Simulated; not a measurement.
# Cost against accuracy in the optics of BN

Aim: to see which settings the spectrum of BN depends on, and what each costs. The cell comes from an older database entry, whose edges can differ from later determinations, mostly by under a per cent.

Main program and level: unnamed code; DFT, PBE, plane-wave PAW, default files, scalar-relativistic, independent-particle optical response without local fields.

Most raw output is cut from this account.

The database entry behind the starting cell has ideal inner coordinates that were not refined, so it need not match the best structure at ambient conditions.

## (1) Set-up

The structure is hexagonal, space group P6_3mc (No. 186). Conventional cell: a = 2.536 Å, b = 2.536 Å, c = 4.199 Å, α = 90.00°, β = 90.00°, γ = 120.00°. N has 4 B at 1.56 to 1.57 Å nearest. B has 4 N at 1.56 to 1.57 Å nearest. Farther neighbours and most contacts between anions are not listed.

As a file:

```cif
data_structure
_symmetry_space_group_name_H-M 'P 1'
_symmetry_Int_Tables_number 1
_cell_length_a 2.5360
_cell_length_b 2.5360
_cell_length_c 4.1990
_cell_angle_alpha 90.000
_cell_angle_beta 90.000
_cell_angle_gamma 120.000
_cell_volume 23.39
loop_
_atom_site_label
_atom_site_type_symbol
_atom_site_fract_x
_atom_site_fract_y
_atom_site_fract_z
_atom_site_occupancy
N1 N 0.33333 0.66667 0.87500 1
N2 N 0.66667 0.33333 0.37500 1
B3 B 0.33333 0.66667 0.50000 1
B4 B 0.66667 0.33333 0.00000 1
```

## (2) Spectrum

The spectrum is a sum over vertical transitions between filled and empty bands at the fixed density, so many empty bands are needed.

The input, input.yaml:

```yaml
crystal:
  lattice:
    - [2.536, 0.0, 0.0]
    - [-1.268, 2.196240424, 0.0]
    - [0.0, 0.0, 4.199]
  atoms:
    - { symbol: "N", position: [0.3333333333, 0.6666666667, 0.875] }
    - { symbol: "N", position: [0.6666666667, 0.3333333333, 0.375] }
    - { symbol: B, position: [0.3333333333, 0.6666666667, 0.5] }
    - { symbol: B, position: [0.6666666667, 0.3333333333, 0.0] }
kpoints:
  mp_grid: { grid: [11, 11, 6] }
scf:
  occupations: { method: fixed }
hamiltonian:
  xc: pbe
  pseudopotentials: { kind: paw }
output:
  optics:
    e_range: [0, 14]
    de: 0.05
    sigma: 0.1
    nscf_kmesh: { grid: [12, 12, 5] }
    bands: { spectra_wanted_up_to: 14 }
```

On the command line:

```console
dft run input.yaml --threads 4 --pin off --max-ram 8192MiB --backend cpu --events-out ev --progress --plain --runs-dir out
```

Elapsed: 51 s, on 4 threads of Intel Xeon at 2.50GHz (Skylake/Cascade Lake), shared host; peak memory 0.55 GiB; 1.8 min of CPU time.

Numbers from this step:

| Quantity | Value |
| --- | --- |
| electronic dielectric constant ε∞, mean over x, y and z (by symmetry where fewer were run) | 4.707 |
| absorption onset, first axis (α over 10⁴ cm⁻¹, or the direct gap if that lies higher) | 8.508 eV |
| main peak of Im epsilon, first axis | 10.77 eV |
| least direct gap on the mesh | 8.361 eV |
| bands summed | 19 |
| spectra valid up to | 21.49 eV |
| program's estimate of the k-sum error in Im epsilon | 0.06 % |
| electrons in the f-sum | 11.71 |

The Im ε by photon energy; read off at these points:

```tsv
photon energy (eV)	E ∥ x or y	E ∥ z
8.00	0	0
8.50	0.0598	0.297
9.00	0.608	2.61
9.50	1.62	5.30
10.00	3.79	10.1
10.50	10.1	14.0
10.65	16.5	15.6
10.75	18.6	15.3
11.00	15.9	14.7
11.50	12.8	9.87
11.80	14.3	9.01
12.00	12.9	8.56
12.50	9.33	7.52
13.00	7.73	8.31
13.50	8.16	9.98
14.00	8.08	8.23
```

The Im ε (E ∥ x or y) has its highest peak at 10.8 eV. 

## (3) Scissors of 0.4 eV

A scissors shift moves all empty bands up rigidly, as a cheap stand-in for the quasiparticle correction.

input.yaml, as its differences from that of step 2:

```diff
@@ -22,2 +22,3 @@
     sigma: 0.1
+    scissors: 0.4
     nscf_kmesh: { grid: [12, 12, 5] }
```

Run time: 42 s. Hardware: 4 threads; peak memory 0.55 GiB; 1.9 min of CPU time.

Read-outs, printed or worked out from the files:

| Quantity | Value |
| --- | --- |
| electronic dielectric constant ε∞, mean over x, y and z (by symmetry where fewer were run) | 4.595 |
| absorption onset, first axis (α over 10⁴ cm⁻¹, or the direct gap if that lies higher) | 8.905 eV |
| main peak of Im epsilon, first axis | 11.17 eV |
| least direct gap on the mesh | 8.761 eV |
| spectra valid up to | 21.89 eV |

The runs together, line E ∥ x or y. Table of Im ε, E ∥ x or y by photon energy; read off at these points:

```tsv
photon energy (eV)	base run	scissors of 0.4 eV
8.00	0	0
8.50	0.0598	0
9.00	0.608	0.192
9.50	1.62	0.725
10.00	3.79	2.06
10.50	10.1	5.72
10.75	18.6	8.94
11.00	15.9	14.0
11.15	13.7	18.6
11.50	12.8	14.2
11.80	14.3	12.8
12.00	12.9	13.2
12.50	9.33	12.1
13.00	7.73	8.86
13.50	8.16	7.66
14.00	8.08	8.28
```

ε∞ goes from 4.71 to 4.60, the least direct gap goes from 8.36 to 8.76 eV, the onset goes from 8.51 to 8.91 eV and the main peak goes from 10.8 to 11.2 eV, at about the same cost.

## (4) Scissors of 0.8 eV

input.yaml, as its differences from that of step 3:

```diff
@@ -22,3 +22,3 @@
     sigma: 0.1
-    scissors: 0.4
+    scissors: 0.8
     nscf_kmesh: { grid: [12, 12, 5] }
```

Run time: 39 s. Hardware: 4 threads; peak memory 0.55 GiB.

Numbers from this step:

```
electronic dielectric constant ε∞, mean over x, y and z (by symmetry where fewer were run) : 4.492
absorption onset, first axis (α over 10⁴ cm⁻¹, or the direct gap if that lies higher)      : 9.302 eV
main peak of Im epsilon, first axis                                                        : 11.57 eV
least direct gap on the mesh                                                               : 9.161 eV
bands summed                                                                               : 18
spectra valid up to                                                                        : 20.91 eV
electrons in the f-sum                                                                     : 11.30
```

The runs together, line E ∥ x or y. Im ε, E ∥ x or y against photon energy; read off at these points:

```tsv
photon energy (eV)	base run	scissors of 0.8 eV
8.250	7.4e-4	0
8.500	0.0598	0
8.750	0.389	0
9.000	0.608	1.3e-4
9.250	0.948	0.0322
9.500	1.62	0.343
9.750	2.50	0.557
10.000	3.79	0.866
10.250	8.20	1.42
10.500	10.1	2.39
10.750	18.6	3.29
11.000	15.9	7.64
11.250	13.1	9.38
11.500	12.8	18.0
11.550	13.0	18.6
11.750	14.2	16.8
11.800	14.3	15.9
12.000	12.9	13.3
12.250	10.9	12.8
12.500	9.33	13.9
12.750	8.32	13.3
13.000	7.73	11.3
13.250	7.76	9.60
13.500	8.16	8.48
13.750	8.69	7.83
14.000	8.08	7.71
```

ε∞ goes from 4.71 to 4.49, the least direct gap goes from 8.36 to 9.16 eV, the onset goes from 8.51 to 9.30 eV and the main peak goes from 10.8 to 11.6 eV, in 76 % of the base run's time.

## (5) Scissors of 1.2 eV

The gap is opened by hand; the transitions move up and the static response falls.

input.yaml, as its differences from that of step 4:

```diff
@@ -22,3 +22,3 @@
     sigma: 0.1
-    scissors: 0.8
+    scissors: 1.2
     nscf_kmesh: { grid: [12, 12, 5] }
```

The job ended after 37 s (4 threads; peak memory 0.55 GiB).

This step gave:

```
electronic dielectric constant ε∞, mean over x, y and z (by symmetry where fewer were run) : 4.393
absorption onset, first axis (α over 10⁴ cm⁻¹, or the direct gap if that lies higher)      : 9.699 eV
main peak of Im epsilon, first axis                                                        : 11.97 eV
least direct gap on the mesh                                                               : 9.561 eV
spectra valid up to                                                                        : 21.31 eV
```

The runs together, line E ∥ x or y. Im ε, E ∥ x or y against photon energy; read off at these points:

```tsv
photon energy (eV)	base run	scissors of 1.2 eV
8.250	7.4e-4	0
8.500	0.0598	0
8.750	0.389	0
9.000	0.608	0
9.250	0.948	0
9.500	1.62	0.00290
9.750	2.50	0.112
10.000	3.79	0.427
10.250	8.20	0.664
10.500	10.1	1.04
10.750	18.6	1.84
11.000	15.9	2.63
11.250	13.1	4.62
11.500	12.8	8.63
11.750	14.2	11.7
11.800	14.3	14.0
11.950	13.3	18.6
12.000	12.9	18.4
12.250	10.9	15.0
12.500	9.33	12.9
12.750	8.32	13.0
13.000	7.73	14.3
13.250	7.76	12.5
13.500	8.16	10.6
13.750	8.69	9.08
14.000	8.08	8.18
```

ε∞ goes from 4.71 to 4.39, the least direct gap goes from 8.36 to 9.56 eV, the onset goes from 8.51 to 9.70 eV and the main peak goes from 10.8 to 12.0 eV, in 71 % of the base run's time.

## (6) Scissors of 1.6 eV

input.yaml, as its differences from that of step 5:

```diff
@@ -22,3 +22,3 @@
     sigma: 0.1
-    scissors: 1.2
+    scissors: 1.6
     nscf_kmesh: { grid: [12, 12, 5] }
```

The job ended after 36 s (4 threads; peak memory 0.55 GiB; 1.9 min of CPU time).

Numbers from this step:

- electronic dielectric constant ε∞, mean over x, y and z (by symmetry where fewer were run): 4.300
- absorption onset, first axis (α over 10⁴ cm⁻¹, or the direct gap if that lies higher): 10.09 eV
- main peak of Im epsilon, first axis: 12.37 eV
- least direct gap on the mesh: 9.961 eV
- spectra valid up to: 21.71 eV

The runs together, line E ∥ x or y. Table of Im ε, E ∥ x or y by photon energy; read off at these points:

```tsv
photon energy (eV)	base run	scissors of 1.6 eV
8.250	7.4e-4	0
8.500	0.0598	0
8.750	0.389	0
9.000	0.608	0
9.250	0.948	0
9.500	1.62	0
9.750	2.50	0
10.000	3.79	0.0173
10.250	8.20	0.277
10.500	10.1	0.510
10.750	18.6	0.792
11.000	15.9	1.27
11.250	13.1	2.24
11.500	12.8	3.00
11.750	14.2	6.81
11.800	14.3	7.64
12.000	12.9	9.14
12.250	10.9	16.5
12.350	10.2	18.6
12.500	9.33	17.5
12.750	8.32	13.7
13.000	7.73	12.8
13.250	7.76	13.5
13.500	8.16	13.7
13.750	8.69	11.7
14.000	8.08	9.89
```

ε∞ goes from 4.71 to 4.30, the least direct gap goes from 8.36 to 9.96 eV, the onset goes from 8.51 to 10.1 eV and the main peak goes from 10.8 to 12.4 eV, in 70 % of the base run's time.

## (7) Scissors of 2 eV

input.yaml, as its differences from that of step 6:

```diff
@@ -22,3 +22,3 @@
     sigma: 0.1
-    scissors: 1.6
+    scissors: 2.0
     nscf_kmesh: { grid: [12, 12, 5] }
```

Wall time 36 s (4 threads); peak memory 0.53 GiB.

This step gave:

```
electronic dielectric constant ε∞, mean over x, y and z (by symmetry where fewer were run) : 4.212
absorption onset, first axis (α over 10⁴ cm⁻¹, or the direct gap if that lies higher)      : 10.49 eV
main peak of Im epsilon, first axis                                                        : 12.77 eV
least direct gap on the mesh                                                               : 10.36 eV
bands summed                                                                               : 17
spectra valid up to                                                                        : 19.72 eV
program's estimate of the k-sum error in Im epsilon                                        : 0.07 %
electrons in the f-sum                                                                     : 10.82
```

The Im ε, E ∥ x or y has structure finer than the step of the table below, so its rows give means over 0.5 eV, whole bins alone (the curve runs from 0 to 14 eV). Peaks (eV: height): base run 10.75: 18.6; scissors of 2 eV 12.75: 18.6.

The runs together, line E ∥ x or y. The Im ε, E ∥ x or y by photon energy; means over each step:

```tsv
photon energy (eV)	base run	scissors of 2 eV
8.0	5.1e-5	0
8.5	0.124	0
9.0	0.628	0
9.5	1.67	0
10.0	4.56	5.1e-5
10.5	12.0	0.124
11.0	15.9	0.628
11.5	13.1	1.67
12.0	12.8	4.56
12.5	9.43	12.0
13.0	7.85	15.9
13.5	8.17	13.1
```

ε∞ goes from 4.71 to 4.21, the least direct gap goes from 8.36 to 10.4 eV, the onset goes from 8.51 to 10.5 eV and the main peak goes from 10.8 to 12.8 eV, in 70 % of the base run's time.

## (8) Runs side by side

Times are for 4 threads of Intel Xeon at 2.50GHz (Skylake/Cascade Lake), shared host. The runs compared:

```tsv
no.	run	electronic dielectric constant ε∞, mean over x, y and z (by symmetry where fewer were run)	least direct gap on the mesh (eV)	absorption onset, first axis (α over 10⁴ cm⁻¹, or the direct gap if that lies higher) (eV)	main peak of Im epsilon, first axis (eV)	time	memory (GiB)
1	spectrum	4.707	8.361	8.508	10.77	51 s	0.55
2	scissors of 0.4 eV	4.595	8.761	8.905	11.17	42 s	0.55
3	scissors of 0.8 eV	4.492	9.161	9.302	11.57	39 s	0.55
4	scissors of 1.2 eV	4.393	9.561	9.699	11.97	37 s	0.55
5	scissors of 1.6 eV	4.300	9.961	10.09	12.37	36 s	0.55
6	scissors of 2 eV	4.212	10.36	10.49	12.77	36 s	0.53
```

## (9) Results

```yaml
electronic_dielectric_constant_eps_infinity_mean_over_x_y_and_z_by_symmetry_where_fewer_were_run_independent_particles: 4.71
absorption_onset_first_axis_alpha_over_1e4_cm_minus1_or_the_direct_gap_if_that_lies_higher: 8.51 eV
main_peak_of_im_epsilon_first_axis: 10.8 eV
```

In words: ε∞ moves most in “scissors of 2 eV” (-11 %), “scissors of 1.6 eV” (-9 %) and “scissors of 1.2 eV” (-7 %). The absorption coefficient passes 10⁴ cm⁻¹ at 8.51 eV, in the ultraviolet, so the visible is passed. Across the runs of step 8 the electronic dielectric constant ε∞, mean over x, y and z (by symmetry where fewer were run) runs from 4.21 (scissors of 2 eV) to 4.71 (spectrum). Excitons and phonon-assisted transitions are missing, and so are local fields; PBE gaps are as a rule too small, which pulls the onset down and ε∞ up. In the base run ε includes the program's bounded estimate of what the bands above those summed add.

[Logs are printed without paths, hosts, clocks, repeated set-up lines and the standing remarks that a program may print on its own settings, such as how far it seeks lower states.]

[Hosts, paths, dates, database ids (printed as entryN), source tags and the programs' standing remarks are cut or masked in the printed files.]
